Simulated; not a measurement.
# Debugging a many-body input for Rb2ScCuF6 (Fm-3m)

Aim: the G0W0 gap of Rb2ScCuF6 (Fm-3m). The first input has a fault.

Program: an electronic-structure code. Level of theory: G0W0 on PBE, plane waves, PAW; PAW set soft_1. Results are calculated unless marked as measured.

In doubt: one-shot GW on d or f shells is unsure, so the values of those runs are not to be relied on.

## Step 1: The structure

The structure is cubic, space group Fm-3m (No. 225). Conventional cell: a = 8.666 Å, b = 8.666 Å, c = 8.666 Å, α = 90.00°, β = 90.00°, γ = 90.00°. Rb has 12 F at 3.07 Å nearest. Nearest to Sc lie 6 F at 2.04 Å. Cu has 6 F at 2.29 Å nearest. F has 1 Sc at 2.04 Å and 1 Cu at 2.29 Å and 4 Rb at 3.07 Å nearest. Farther neighbours and most contacts between anions are not listed.

The cell and positions are those that the Materials Project relaxed with its own functionals (PBE, PBE+U or r2SCAN), kept fixed. The default PAW set here is soft_1. Its files were made with PBE.

## Step 2: First try

File input.yaml:

```yaml
crystal:
  lattice:
    - [0.0, 4.3327955954, 4.3327955954]
    - [4.3327955954, 0.0, 4.3327955954]
    - [4.3327955954, 4.3327955954, 0.0]
  atoms:
    - { symbol: Rb, position: [0.75, 0.75, 0.75] }
    - { symbol: Rb, position: [0.25, 0.25, 0.25] }
    - { symbol: Sc, position: [0.0, 0.0, 0.0] }
    - { symbol: Cu, position: [0.5, 0.5, 0.5] }
    - { symbol: F, position: [0.76413725, 0.23586275, 0.23586275] }
    - { symbol: F, position: [0.23586275, 0.23586275, 0.76413725] }
    - { symbol: F, position: [0.23586275, 0.76413725, 0.76413725] }
    - { symbol: F, position: [0.23586275, 0.76413725, 0.23586275] }
    - { symbol: F, position: [0.76413725, 0.23586275, 0.76413725] }
    - { symbol: F, position: [0.76413725, 0.76413725, 0.23586275] }
kpoints:
  mp_grid: { grid: [2, 2, 2] }
hamiltonian:
  xc: pbe
  pseudopotentials: { kind: paw_fr, paw: { folder: soft_1 } }
scf:
  occupations: { method: fixed }
magnetization:
  noncollinear: true
  spin_orbit: true
gw:
  n_empty_bands: 171
  ecut_chi: 60
  qp_bands: [v3, c3]
  qp_kpoints: band_edges
  screening: { model: contour_deformation }
```

Started as:

```
dft run input.yaml --threads 2 --pin off --max-ram 92160MiB --backend cpu --events-out ev --progress --plain --runs-dir out
```

Numbers of over 12 decimals in the logs are rounded to 6 here.

The program printed:

```text
Error: gw: with magnetization.noncollinear: true — the χ₀/Σ pipeline is wired for the unpolarised channel only — spinor oscillator elements and the per-channel sum are not implemented; use an unpolarised deck
```

Elapsed: 0.06 s, on 2 threads of AMD EPYC 7R13 (Zen 3), shared host; peak memory 0.039 GiB.

**What went wrong?**

The run ended with an error.

The program's message: “Error: gw: with magnetization.noncollinear: true — the χ₀/Σ pipeline is wired for the unpolarised channel only — spinor oscillator elements and the per-channel sum are not implemented; use an unpolari …”

The fault: spin-orbit coupling. The physics allows it, but this program's G0W0 has no spinor form; spin-orbit coupling is taken from a separate density-functional step.

## Step 3: A better input

Now the one-shot GW correction: screening in the RPA, then the self-energy of the levels asked for. This step takes PAW set soft_1 files.

Changes to input.yaml since step 2:

```diff
@@ -20,11 +20,8 @@
   xc: pbe
-  pseudopotentials: { kind: paw_fr, paw: { folder: soft_1 } }
+  pseudopotentials: { kind: paw, paw: { folder: soft_1 } }
 scf:
   occupations: { method: fixed }
-magnetization:
-  noncollinear: true
-  spin_orbit: true
 gw:
-  n_empty_bands: 171
-  ecut_chi: 60
+  n_empty_bands: 414
+  ecut_chi: 108
   qp_bands: [v3, c3]
```

Started as:

```
dft run input.yaml --threads 2 --pin off --max-ram 92160MiB --backend cuda --events-out ev --progress --plain --runs-dir out --devices 1 --max-vram 13GiB
```

The program printed:

```text
GPUs: using 1 of 1 available (devices: 1).
[...]
device memory: the entry about to start is reckoned to put 2.6 GiB on a device that reports 51.0 GiB free (of which the cap on the GPU budget leaves the run 13.0 GiB)
GPU FFT provider: cuFFT
GPU libraries: cuBLAS 13.8.2, cuFFT 12.4.0, cuSOLVER 12.3.4
Crystal: 10 atoms, lattice volume = 162.680 Å³
Basis set: ecut = 420 eV, 3143 PW (Γ)
Bands: 55, of which v1, the nominal top of the filled ones, is band 45 counted from 1 (44 counted from 0)
Symmetry: 48 space group operations
[...]
k-points: 3 of 8
[...]
GPU buffer pool allocated for 91125 grid points (all kernels)
GPU transforms: local potential and band sums: pruned to the plane-wave sphere, on 45×45×45
[...]
SCF iter   1: F=—  HF=-20172.231766 eV  |F-HF|=—  |Δ(HF+E_count)|=         —  Δρ=2.02e-1  dr2=5.23e1  ethr=3.10e-3  ⟨swp⟩=4.7  Hψ=512  notcnv=0  defer=19
[...]
1    43      6.5232   -45.2531     8.3405   -35.5415  0.6618     4.9855     5.1520  root ?
     1    44      6.9878   -46.7657     8.6517   -36.7399  0.6665     5.4399     5.6137  root ?
     1    45      6.9878   -46.7657     8.6517   -36.7399  0.6665     5.4399     5.6137  root ?
     1    46      9.2684   -11.5041    -6.4322   -19.9916  0.7360    11.6095    11.3238  root ?
     1    47      9.2714   -11.6050    -6.3812   -20.0404  0.7363    11.6111    11.3256  root ?
     1    48      9.2714   -11.6050    -6.3812   -20.0404  0.7363    11.6111    11.3256  root ?
     2    43      6.5391   -45.3269     8.3385   -35.6157  0.6627     5.0031     5.1664  root * ?
     2    44      6.8651   -46.1730     8.5506   -36.3165  0.6600     5.3638     5.5592  root * ?
     2    45      6.8933   -46.4748     8.6871   -36.4453  0.6608     5.3498     5.5508  root * ?
     2    46      9.1667    -9.3493    -4.6567   -15.6220  0.8000    10.8591    10.7827  root * ?
     2    47      9.2980   -12.0626    -6.3503   -20.4591  0.7336    11.6320    11.3442  root * ?
     2    48      9.3383   -11.9784    -6.4356   -20.4737  0.7318    11.7031    11.3981  root * ?
[key lines of the parts left out:]
SCF converged after 11 iterations
Free energy (F): -20158.101952 eV
Fermi energy:    6.987784 eV
```

Run time: 7.9 s. Hardware: 1 × NVIDIA H100 80GB HBM3 (shared by 6 runs) with 2 threads; peak memory 1.3 GiB; 10 s of CPU time.

This step gave:

```
bands summed                                 : 459
RPA ε∞ on this mesh (eigenvalues)            : 2.573, 2.573, 2.573
plane waves in the screening matrix          : 411
q-points in the mesh                         : 8
G0W0 gap on the mesh                         : 3.857 eV
k of the valence top                         : 0, 0, -0.5
k of the conduction bottom                   : 0, 0, 0
starting gap on the mesh                     : 1.462 eV
Z at the valence top                         : 0.6665
Z at the conduction bottom                   : 0.8327
least direct G0W0 gap on the computed points : 3.914 eV
```

The gap on the mesh goes from 1.46 eV to 3.86 eV, a correction of +2.39 eV. The program marks an edge row as in doubt. Between the two edge states, bare exchange in place of the xc potential would open the gap by 14.79 eV, and correlation takes back 12.40 eV.

## Step 4: Summary of results

- first try: refused after 0.06 s
- better run: G0W0 gap on the mesh 3.86 eV (2×2×2 mesh, 414 empty bands, screening to 108 eV, PAW set soft_1 files)

In words: The second run differs in: start, files, empty bands and screening cutoff (eV). Bands and cutoff are finite, so the gap is not at the basis limit. The miss can reach some tenths of an eV and take either sign; the mesh is an error of its own. The 2×2×2 mesh is coarse for this cell (its supercell is 12 Å along the shortest edge). The RPA ε∞ on it, from the PBE start, is 2.57; such meshes misread the long-range screening, most where the gap is narrow. A d shell, filled or nearly so, lies near the gap. One-shot GW converges very slowly in bands there, not always from below, and on a semilocal start the gap tends to come out low; starts rich in exact exchange can overshoot instead. The many-body steps are scalar-relativistic: spin-orbit coupling is not in them. The program marks a band-edge row as in doubt, so the gap is less sure than its digits.

[Paths, hosts, dates, memory and timing lines, banners, echoed tables and standing remarks are left out of the program output.]

[Logs are printed without paths, hosts, clocks, repeated set-up lines and the standing remarks that a program may print on its own settings, such as how far it seeks lower states.]

[Runs of the session that timed out or met a known fault of the program may be left out.]

[Cells called generated may have been cut or substituted from an entry of the Crystallography Open Database or the Materials Project.]

[Hosts, paths, dates, database ids (printed as entryN), source tags and the programs' standing remarks are cut or masked in the printed files.]
